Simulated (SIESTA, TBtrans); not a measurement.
# Transport through point contact of two Pt(111) tips, apexes (Pt and Pt) 2.66 Å apart as built, 3 x 3 cell, first of a series

The experiment to be met: the conductance histogram of clean platinum break junctions at 4.2 K has a large peak at 1.4 to 1.8 G0, from contacts of one atom (Measurement of the conductance of a hydrogen molecule (2002), arXiv cond-mat/0208407). How does the conductance change along a series of junctions, the first being point contact of two Pt(111) tips, apexes (Pt and Pt) 2.66 Å apart as built, 3 x 3 cell? The current runs along the third cell vector; the first and last atoms are layers of the leads.

Calculated with SIESTA 5.4.2 and TBtrans 5.4.2; LDA, numerical atomic orbitals (SZP), PseudoDojo norm-conserving files converted to PSML; Green functions with half-infinite leads, in the first sound run; inputs show where later runs differ.

Report form: the programs' logs are mostly left out.

## (1) Set-up

The cell holds 71 atoms: 71 Pt. Its edges and angles: a = 8.422 Å, b = 8.422 Å, c = 25.352 Å, α = 90.0°, β = 90.0°, γ = 60.0°. Regions: left electrode layer, 27 atoms (27 Pt); scattering region, 17 atoms (17 Pt); right electrode layer, 27 atoms (27 Pt). The structure's axis is c.

Structure file:

```
Pt
1.0
     8.42164    0.00000    0.00000
     4.21082    7.29336    0.00000
     0.00000    0.00000   25.35160
Pt
71
Direct
  0.00000 0.00000 0.04521
  0.00000 0.33333 0.04521
  0.00000 0.66667 0.04521
  0.33333 0.00000 0.04521
  0.33333 0.33333 0.04521
  0.33333 0.66667 0.04521
  0.66667 0.00000 0.04521
  0.66667 0.33333 0.04521
  0.66667 0.66667 0.04521
  0.11111 0.11111 0.13562
  0.11111 0.44444 0.13562
  0.11111 0.77778 0.13562
  0.44444 0.11111 0.13562
  0.44444 0.44444 0.13562
  0.44444 0.77778 0.13562
  0.77778 0.11111 0.13562
  0.77778 0.44444 0.13562
  0.77778 0.77778 0.13562
  0.22222 0.22222 0.22603
  0.22222 0.55556 0.22603
  0.22222 0.88889 0.22603
  0.55556 0.22222 0.22603
  0.55556 0.55556 0.22603
  0.55556 0.88889 0.22603
  0.88889 0.22222 0.22603
  0.88889 0.55556 0.22603
  0.88889 0.88889 0.22603
  0.33333 0.33333 0.31644
  0.33333 0.66667 0.31644
  0.66667 0.33333 0.31644
  0.44444 0.44444 0.40233
  0.44444 0.44444 0.50726
  0.33333 0.33333 0.59315
  0.33333 0.66667 0.59315
  0.66667 0.33333 0.59315
  0.22222 0.22222 0.68356
  0.22222 0.55556 0.68356
  0.22222 0.88889 0.68356
  0.55556 0.22222 0.68356
  0.55556 0.55556 0.68356
  0.55556 0.88889 0.68356
  0.88889 0.22222 0.68356
  0.88889 0.55556 0.68356
  0.88889 0.88889 0.68356
  0.00000 0.00000 0.77397
  0.00000 0.33333 0.77397
  0.00000 0.66667 0.77397
  0.33333 0.00000 0.77397
  0.33333 0.33333 0.77397
  0.33333 0.66667 0.77397
  0.66667 0.00000 0.77397
  0.66667 0.33333 0.77397
  0.66667 0.66667 0.77397
  0.11111 0.11111 0.86438
  0.11111 0.44444 0.86438
  0.11111 0.77778 0.86438
  0.44444 0.11111 0.86438
  0.44444 0.44444 0.86438
  0.44444 0.77778 0.86438
  0.77778 0.11111 0.86438
  0.77778 0.44444 0.86438
  0.77778 0.77778 0.86438
  0.22222 0.22222 0.95479
  0.22222 0.55556 0.95479
  0.22222 0.88889 0.95479
  0.55556 0.22222 0.95479
  0.55556 0.55556 0.95479
  0.55556 0.88889 0.95479
  0.88889 0.22222 0.95479
  0.88889 0.55556 0.95479
  0.88889 0.88889 0.95479
```

## (2) Bulk run of the lead

The half-infinite leads enter through self-energies, which come from the Hamiltonian of one bulk principal layer. This run also gives the lead's Fermi level, to which the junction is matched.

Contents of ELEC.fdf:

```
SystemLabel ELEC
NumberOfAtoms 27
NumberOfSpecies 1
%block ChemicalSpeciesLabel
  1 78 Pt
%endblock ChemicalSpeciesLabel
LatticeConstant 1.0 Ang
%block LatticeVectors
  8.421642 0.000000 0.000000
  4.210821 7.293356 0.000000
  0.000000 0.000000 6.876242
%endblock LatticeVectors
AtomicCoordinatesFormat Ang
%block AtomicCoordinatesAndAtomicSpecies
  0.000000 0.000000 1.146040 1
  1.403607 2.431119 1.146040 1
  2.807214 4.862237 1.146040 1
  2.807214 0.000000 1.146040 1
  4.210821 2.431119 1.146040 1
  5.614428 4.862237 1.146040 1
  5.614428 0.000000 1.146040 1
  7.018035 2.431119 1.146040 1
  8.421642 4.862237 1.146040 1
  1.403607 0.810373 3.438121 1
  2.807214 3.241491 3.438121 1
  4.210821 5.672610 3.438121 1
  4.210821 0.810373 3.438121 1
  5.614428 3.241491 3.438121 1
  7.018035 5.672610 3.438121 1
  7.018035 0.810373 3.438121 1
  8.421642 3.241491 3.438121 1
  9.825249 5.672610 3.438121 1
  2.807214 1.620746 5.730201 1
  4.210821 4.051864 5.730201 1
  5.614428 6.482983 5.730201 1
  5.614428 1.620746 5.730201 1
  7.018035 4.051864 5.730201 1
  8.421642 6.482983 5.730201 1
  8.421642 1.620746 5.730201 1
  9.825249 4.051864 5.730201 1
  11.228856 6.482983 5.730201 1
%endblock AtomicCoordinatesAndAtomicSpecies
XC.Functional LDA
XC.Authors PW92
PAO.BasisSize SZP
PAO.EnergyShift 0.01 Ry
PAO.SplitNorm 0.15
Mesh.Cutoff 300 Ry
ElectronicTemperature 300 K
Spin non-polarized
MaxSCFIterations 200
SCF.MustConverge true
SCF.DM.Tolerance 0.0001
SCF.H.Tolerance 0.001 eV
SCF.Mixer.Method Pulay
SCF.Mixer.Weight 0.05
SCF.Mixer.History 10
WriteMullikenPop 1
%block kgrid.MonkhorstPack
  4 0 0 0.0
  0 4 0 0.0
  0 0 14 0.0
%endblock kgrid.MonkhorstPack
Diag.ParallelOverK true
TS.HS.Save true
TS.DE.Save true
```

On the command line:

```console
OMP_NUM_THREADS=1 mpirun -n 4 siesta ELEC.fdf > s0.lead.out
```

Elapsed: 91 s, on 4 MPI ranks of Arm Neoverse V1, shared host; peak memory 0.92 GiB.

This step gave:

| Item | Value |
| --- | --- |
| free energy | -95980.8379 eV |
| Fermi energy | -2.509 eV |
| orbitals | 351 |
| largest coupling past the next principal layer | 0 eV |

SIESTA lists orbital radii in bohr. The longest on the lead's atoms, 6.32 bohr, is 3.34 Å, so two such orbitals overlap up to 6.69 Å; the nearest atoms of layers two apart are 9.31 Å apart. The projectors of the pseudopotentials let the Hamiltonian reach a little farther than the overlap.

A principal layer may touch only the next one. The stored Hamiltonian has no element past the next layer.

## (3) Self-consistent junction, 0 V, case apex distance 2.66 Å

This step: LDA, numerical atomic orbitals (SZP), PseudoDojo norm-conserving files converted to PSML; periodic run of the junction (SIESTA 5.4.2).

The junction runs as a periodic cell, and its Hamiltonian is saved for the transmission.

Contents of DEV.fdf:

```
SystemLabel DEV
NumberOfAtoms 71
NumberOfSpecies 1
%block ChemicalSpeciesLabel
  1 78 Pt
%endblock ChemicalSpeciesLabel
LatticeConstant 1.0 Ang
%block LatticeVectors
  8.421642 0.000000 0.000000
  4.210821 7.293356 0.000000
  0.000000 0.000000 25.351598
%endblock LatticeVectors
AtomicCoordinatesFormat Ang
%block AtomicCoordinatesAndAtomicSpecies
  0.000000 0.000000 1.146040 1
  1.403607 2.431119 1.146040 1
  2.807214 4.862237 1.146040 1
  2.807214 0.000000 1.146040 1
  4.210821 2.431119 1.146040 1
  5.614428 4.862237 1.146040 1
  5.614428 0.000000 1.146040 1
  7.018035 2.431119 1.146040 1
  8.421642 4.862237 1.146040 1
  1.403607 0.810373 3.438121 1
  2.807214 3.241491 3.438121 1
  4.210821 5.672610 3.438121 1
  4.210821 0.810373 3.438121 1
  5.614428 3.241491 3.438121 1
  7.018035 5.672610 3.438121 1
  7.018035 0.810373 3.438121 1
  8.421642 3.241491 3.438121 1
  9.825249 5.672610 3.438121 1
  2.807214 1.620746 5.730201 1
  4.210821 4.051864 5.730201 1
  5.614428 6.482983 5.730201 1
  5.614428 1.620746 5.730201 1
  7.018035 4.051864 5.730201 1
  8.421642 6.482983 5.730201 1
  8.421642 1.620746 5.730201 1
  9.825249 4.051864 5.730201 1
  11.228856 6.482983 5.730201 1
  4.210821 2.431119 8.022282 1
  5.614428 4.862237 8.022282 1
  7.018035 2.431119 8.022282 1
  5.614428 3.241491 10.199759 1
  5.614428 3.241491 12.859759 1
  4.210821 2.431119 15.037235 1
  5.614428 4.862237 15.037235 1
  7.018035 2.431119 15.037235 1
  2.807214 1.620746 17.329316 1
  4.210821 4.051864 17.329316 1
  5.614428 6.482983 17.329316 1
  5.614428 1.620746 17.329316 1
  7.018035 4.051864 17.329316 1
  8.421642 6.482983 17.329316 1
  8.421642 1.620746 17.329316 1
  9.825249 4.051864 17.329316 1
  11.228856 6.482983 17.329316 1
  0.000000 0.000000 19.621396 1
  1.403607 2.431119 19.621396 1
  2.807214 4.862237 19.621396 1
  2.807214 0.000000 19.621396 1
  4.210821 2.431119 19.621396 1
  5.614428 4.862237 19.621396 1
  5.614428 0.000000 19.621396 1
  7.018035 2.431119 19.621396 1
  8.421642 4.862237 19.621396 1
  1.403607 0.810373 21.913477 1
  2.807214 3.241491 21.913477 1
  4.210821 5.672610 21.913477 1
  4.210821 0.810373 21.913477 1
  5.614428 3.241491 21.913477 1
  7.018035 5.672610 21.913477 1
  7.018035 0.810373 21.913477 1
  8.421642 3.241491 21.913477 1
  9.825249 5.672610 21.913477 1
  2.807214 1.620746 24.205557 1
  4.210821 4.051864 24.205557 1
  5.614428 6.482983 24.205557 1
  5.614428 1.620746 24.205557 1
  7.018035 4.051864 24.205557 1
  8.421642 6.482983 24.205557 1
  8.421642 1.620746 24.205557 1
  9.825249 4.051864 24.205557 1
  11.228856 6.482983 24.205557 1
%endblock AtomicCoordinatesAndAtomicSpecies
XC.Functional LDA
XC.Authors PW92
PAO.BasisSize SZP
PAO.EnergyShift 0.01 Ry
PAO.SplitNorm 0.15
Mesh.Cutoff 300 Ry
ElectronicTemperature 300 K
Spin non-polarized
MaxSCFIterations 200
SCF.MustConverge true
SCF.DM.Tolerance 0.0001
SCF.H.Tolerance 0.001 eV
SCF.Mixer.Method Pulay
SCF.Mixer.Weight 0.05
SCF.Mixer.History 10
WriteMullikenPop 1
%block kgrid.MonkhorstPack
  4 0 0 0.0
  0 4 0 0.0
  0 0 2 0.0
%endblock kgrid.MonkhorstPack
%block TS.Elecs
  Left
  Right
%endblock TS.Elecs
%block TS.Elec.Left
  HS ELEC.TSHS
  chemical-potential Left
  semi-inf-direction -A3
  electrode-position 1
  bulk false
  Eta 0.0001 eV
  Out-of-core true
  tbt.Out-of-core false
%endblock TS.Elec.Left
%block TS.Elec.Right
  HS ELEC.TSHS
  chemical-potential Right
  semi-inf-direction +A3
  electrode-position end -1
  bulk false
  Eta 0.0001 eV
  Out-of-core true
  tbt.Out-of-core false
%endblock TS.Elec.Right
%block TS.ChemPots
  Left
  Right
%endblock TS.ChemPots
%block TS.ChemPot.Left
  mu V/2
  contour.eq
    begin
      C-Left
      T-Left
    end
%endblock TS.ChemPot.Left
%block TS.Contour.C-Left
  part circle
  from -120.0 eV + V/2 to -10 kT + V/2
  points 40
  method g-legendre
%endblock TS.Contour.C-Left
%block TS.Contour.T-Left
  part tail
  from prev to inf
  points 10
  method g-fermi
%endblock TS.Contour.T-Left
%block TS.ChemPot.Right
  mu -V/2
  contour.eq
    begin
      C-Right
      T-Right
    end
%endblock TS.ChemPot.Right
%block TS.Contour.C-Right
  part circle
  from -120.0 eV - V/2 to -10 kT - V/2
  points 40
  method g-legendre
%endblock TS.Contour.C-Right
%block TS.Contour.T-Right
  part tail
  from prev to inf
  points 10
  method g-fermi
%endblock TS.Contour.T-Right
TS.Elecs.Neglect.Principal true
TS.Contours.Eq.Pole 2.5 eV
%block TS.Contours.nEq
  neq
%endblock TS.Contours.nEq
%block TS.Contour.nEq.neq
  part line
  from -|V|/2 - 5 kT to |V|/2 + 5 kT
  delta 0.02 eV
  method mid-rule
%endblock TS.Contour.nEq.neq
SaveElectrostaticPotential true
DM.UseSaveDM true
SolutionMethod diagon
TS.HS.Save true
```

On the command line:

```console
OMP_NUM_THREADS=1 mpirun -n 4 siesta DEV.fdf > s0.scf0.out
```

Elapsed: 16 min, on 4 MPI ranks; peak memory 1.3 GiB.

This step gave:

- free energy: -252359.6709 eV
- Fermi energy: -3.325 eV
- orbitals: 923

This run is periodic; the leads' self-energies come in only at the next step. The largest force on an atom between the electrode layers is 2.4 eV/Å, so this geometry lies well off its minimum at this level.

## (4) Transmission at zero bias, case apex distance 2.66 Å

This step: LDA, numerical atomic orbitals (SZP), PseudoDojo norm-conserving files converted to PSML; Hamiltonian of the periodic cell between leads' self-energies (TBtrans 5.4.2).

T(E) comes from the Green function of the saved Hamiltonian with both leads attached, energy by energy.

Contents of TBT.fdf:

```
TS.Voltage 0 eV
TBT.HS DEV.TSHS
%block TBT.k
  4 0 0 0.0
  0 4 0 0.0
  0 0 1 0.0
%endblock TBT.k
%block TBT.Contour.line
  from -1.02 eV to 1.02 eV
  delta 0.04 eV
  method mid-rule
%endblock TBT.Contour.line
TBT.T.Bulk true
TBT.DOS.Gf true
TBT.T.Eig 3
TBT.Elecs.Eta 0.0001 eV
%include DEV.fdf
```

On the command line:

```console
OMP_NUM_THREADS=1 mpirun -n 4 tbtrans TBT.fdf > s0.tbt0.out
```

Wall time 11 min (4 MPI ranks); peak memory 0.42 GiB.

Numbers from this step:

- transmission at the Fermi level: 1.811
- open channels of the lead: 16.23
- conductance: 1.879 G₀

One spin. Table of transmission by energy, zero at the Fermi level:

```tsv
energy (eV)	transmission
-1.000	2.17
-0.960	2.27
-0.880	2.45
-0.840	2.64
-0.800	2.74
-0.720	2.58
-0.680	2.41
-0.640	2.60
-0.600	2.65
-0.560	2.36
-0.520	2.14
-0.440	2.29
-0.400	2.41
-0.360	2.51
-0.280	2.61
-0.240	2.57
-0.200	2.53
-0.120	2.34
-0.080	2.07
-0.040	1.87
0.000	1.81
0.040	1.78
0.080	2.12
0.120	2.27
0.200	1.92
0.240	1.50
0.280	1.26
0.360	1.15
0.400	1.14
0.440	1.09
0.520	1.09
0.560	1.09
0.640	1.08
0.680	1.08
0.720	1.08
0.800	1.07
0.840	1.07
0.880	1.07
0.960	1.07
1.000	1.08
```

At the mean Fermi level; k in fractions of b1, b2. Transmission by k:

```tsv
k1	k2	weight	t
-0.25	2.19e-17	0.125	2.358
0	0	0.0625	1.563
0.5	-4.38e-17	0.0625	2.064
-0.25	0.25	0.125	1.179
0	0.25	0.125	2.358
0.25	0.25	0.125	2.357
0.5	0.25	0.125	1.179
-0.25	0.5	0.125	1.179
0	0.5	0.0625	2.064
0.5	0.5	0.0625	2.064
```

One spin. Open channels of the lead against energy, zero at the Fermi level:

energy (eV), open channels of the lead and a bar from the least value:
```
   -1.000       17.6 ###########################
   -0.920       15.7 #######################
   -0.880       15.7 #######################
   -0.800       14.6 ####################
   -0.720       13.9 ###################
   -0.640       13.9 ###################
   -0.600       14.6 ####################
   -0.520       13.9 ###################
   -0.440       16.9 ##########################
   -0.360       16.5 #########################
   -0.320       17.2 ###########################
   -0.240       17.6 ###########################
   -0.160       18.7 ##############################
   -0.120       17.7 ############################
   -0.040       16.6 #########################
    0.000       16.2 ########################
    0.040       13.3 #################
    0.120       11.8 ##############
    0.160       11.4 #############
    0.240        9.2 ########
    0.320        7.3 ###
    0.360        7.3 ###
    0.440        6.9 ###
    0.520        7.7 ####
    0.600        6.9 ###
    0.640        6.2 #
    0.720        6.2 #
    0.800        5.8 
    0.880        5.8 
    0.920        5.8 
    1.000        5.8
```

Table of eigenchannel transmission by energy, zero at the Fermi level:

```tsv
energy (eV)	channel 1	channel 2	channel 3
-1.000	0.885	0.652	0.394
-0.920	0.893	0.769	0.318
-0.880	0.932	0.769	0.479
-0.800	0.937	0.845	0.617
-0.720	0.956	0.818	0.642
-0.640	0.955	0.889	0.645
-0.600	0.959	0.924	0.664
-0.520	0.950	0.700	0.421
-0.440	0.938	0.764	0.526
-0.360	0.980	0.915	0.571
-0.320	0.987	0.819	0.640
-0.240	0.983	0.855	0.695
-0.160	0.940	0.752	0.645
-0.120	0.964	0.683	0.659
-0.040	0.932	0.541	0.353
0.000	0.894	0.520	0.350
0.040	0.874	0.602	0.268
0.120	0.880	0.806	0.574
0.160	0.916	0.796	0.436
0.240	0.886	0.398	0.219
0.320	0.951	0.184	0.0548
0.360	0.971	0.136	0.0446
0.440	0.986	0.0728	0.0322
0.520	0.992	0.0708	0.0312
0.600	0.985	0.0649	0.0354
0.640	0.987	0.0626	0.0328
0.720	0.981	0.0603	0.0340
0.800	0.977	0.0573	0.0363
0.880	0.974	0.0568	0.0394
0.920	0.973	0.0577	0.0412
1.000	0.970	0.0609	0.0453
```

The conductance is 1.88 G0. The largest eigenchannels at the Fermi level pass 0.89, 0.52 and 0.35 (means over the transverse mesh). By hand: With G0 = 2e²/h = 77.48 µS, G = 1.88 × 77.48 µS = 146 µS, a resistance of 6.87 kΩ a cell.

## (5) The junction at zero bias, case apex distance 2.81 Å

This step: LDA, numerical atomic orbitals (SZP), PseudoDojo norm-conserving files converted to PSML; periodic run of the junction (SIESTA 5.4.2).

Changed here: apex distance 2.81 Å.

DEV.fdf, as its differences from that of step 3:

```diff
@@ -10,3 +10,3 @@
   4.210821 7.293356 0.000000
-  0.000000 0.000000 25.351598
+  0.000000 0.000000 25.501598
 %endblock LatticeVectors
@@ -45,42 +45,42 @@
   5.614428 3.241491 10.199759 1
-  5.614428 3.241491 12.859759 1
-  4.210821 2.431119 15.037235 1
-  5.614428 4.862237 15.037235 1
-  7.018035 2.431119 15.037235 1
-  2.807214 1.620746 17.329316 1
-  4.210821 4.051864 17.329316 1
-  5.614428 6.482983 17.329316 1
-  5.614428 1.620746 17.329316 1
-  7.018035 4.051864 17.329316 1
-  8.421642 6.482983 17.329316 1
-  8.421642 1.620746 17.329316 1
-  9.825249 4.051864 17.329316 1
-  11.228856 6.482983 17.329316 1
-  0.000000 0.000000 19.621396 1
-  1.403607 2.431119 19.621396 1
-  2.807214 4.862237 19.621396 1
-  2.807214 0.000000 19.621396 1
-  4.210821 2.431119 19.621396 1
-  5.614428 4.862237 19.621396 1
-  5.614428 0.000000 19.621396 1
-  7.018035 2.431119 19.621396 1
-  8.421642 4.862237 19.621396 1
-  1.403607 0.810373 21.913477 1
-  2.807214 3.241491 21.913477 1
-  4.210821 5.672610 21.913477 1
-  4.210821 0.810373 21.913477 1
-  5.614428 3.241491 21.913477 1
-  7.018035 5.672610 21.913477 1
-  7.018035 0.810373 21.913477 1
-  8.421642 3.241491 21.913477 1
-  9.825249 5.672610 21.913477 1
-  2.807214 1.620746 24.205557 1
-  4.210821 4.051864 24.205557 1
-  5.614428 6.482983 24.205557 1
-  5.614428 1.620746 24.205557 1
-  7.018035 4.051864 24.205557 1
-  8.421642 6.482983 24.205557 1
-  8.421642 1.620746 24.205557 1
-  9.825249 4.051864 24.205557 1
-  11.228856 6.482983 24.205557 1
+  5.614428 3.241491 13.009759 1
+  4.210821 2.431119 15.187235 1
+  5.614428 4.862237 15.187235 1
+  7.018035 2.431119 15.187235 1
+  2.807214 1.620746 17.479316 1
+  4.210821 4.051864 17.479316 1
+  5.614428 6.482983 17.479316 1
+  5.614428 1.620746 17.479316 1
+  7.018035 4.051864 17.479316 1
+  8.421642 6.482983 17.479316 1
+  8.421642 1.620746 17.479316 1
+  9.825249 4.051864 17.479316 1
+  11.228856 6.482983 17.479316 1
+  0.000000 0.000000 19.771396 1
+  1.403607 2.431119 19.771396 1
+  2.807214 4.862237 19.771396 1
+  2.807214 0.000000 19.771396 1
+  4.210821 2.431119 19.771396 1
+  5.614428 4.862237 19.771396 1
+  5.614428 0.000000 19.771396 1
+  7.018035 2.431119 19.771396 1
+  8.421642 4.862237 19.771396 1
+  1.403607 0.810373 22.063477 1
+  2.807214 3.241491 22.063477 1
+  4.210821 5.672610 22.063477 1
+  4.210821 0.810373 22.063477 1
+  5.614428 3.241491 22.063477 1
+  7.018035 5.672610 22.063477 1
+  7.018035 0.810373 22.063477 1
+  8.421642 3.241491 22.063477 1
+  9.825249 5.672610 22.063477 1
+  2.807214 1.620746 24.355557 1
+  4.210821 4.051864 24.355557 1
+  5.614428 6.482983 24.355557 1
+  5.614428 1.620746 24.355557 1
+  7.018035 4.051864 24.355557 1
+  8.421642 6.482983 24.355557 1
+  8.421642 1.620746 24.355557 1
+  9.825249 4.051864 24.355557 1
+  11.228856 6.482983 24.355557 1
 %endblock AtomicCoordinatesAndAtomicSpecies
```

On the command line:

```console
OMP_NUM_THREADS=1 mpirun -n 4 siesta DEV.fdf > s1.scf0.out
```

Wall time 15 min (4 MPI ranks); peak memory 1.3 GiB.

The largest force on an atom between the electrode layers is 2.4 eV/Å, so this geometry lies well off its minimum at this level.

## (6) Transmission at zero bias, case apex distance 2.81 Å

This step: LDA, numerical atomic orbitals (SZP), PseudoDojo norm-conserving files converted to PSML; Hamiltonian of the periodic cell between leads' self-energies (TBtrans 5.4.2).

TBT.fdf is that of step 4.

On the command line:

```console
OMP_NUM_THREADS=1 mpirun -n 4 tbtrans TBT.fdf > s1.tbt0.out
```

Run time: 11 min. Hardware: 4 MPI ranks; peak memory 0.42 GiB.

One spin. Transmission against energy, zero at the Fermi level:

```tsv
energy (eV)	transmission
-1.000	1.43
-0.960	1.66
-0.880	1.99
-0.840	2.23
-0.800	2.50
-0.720	2.68
-0.680	2.56
-0.640	2.63
-0.560	2.22
-0.520	1.90
-0.440	1.94
-0.400	2.05
-0.360	2.20
-0.280	2.57
-0.240	2.67
-0.200	2.70
-0.120	2.60
-0.080	2.36
-0.040	2.12
0.000	2.01
0.040	2.00
0.080	2.28
0.120	2.27
0.200	1.62
0.240	1.32
0.280	1.17
0.360	1.10
0.400	1.09
0.440	1.06
0.520	1.05
0.560	1.05
0.640	1.05
0.680	1.05
0.720	1.04
0.800	1.04
0.840	1.04
0.880	1.04
0.960	1.04
1.000	1.04
```

The conductance is 2.09 G0, 11 % over that of the case apex distance 2.66 Å. The largest eigenchannels at the Fermi level pass 0.93, 0.63 and 0.42 (means over the transverse mesh).

(Part 1 of 3 ends here.)

[Logs are printed without paths, hosts, clocks, repeated set-up lines and the standing remarks that a program may print on its own settings, such as how far it seeks lower states.]

[Hosts, paths, dates, database ids (printed as entryN), source tags and the programs' standing remarks are cut or masked in the printed files.]
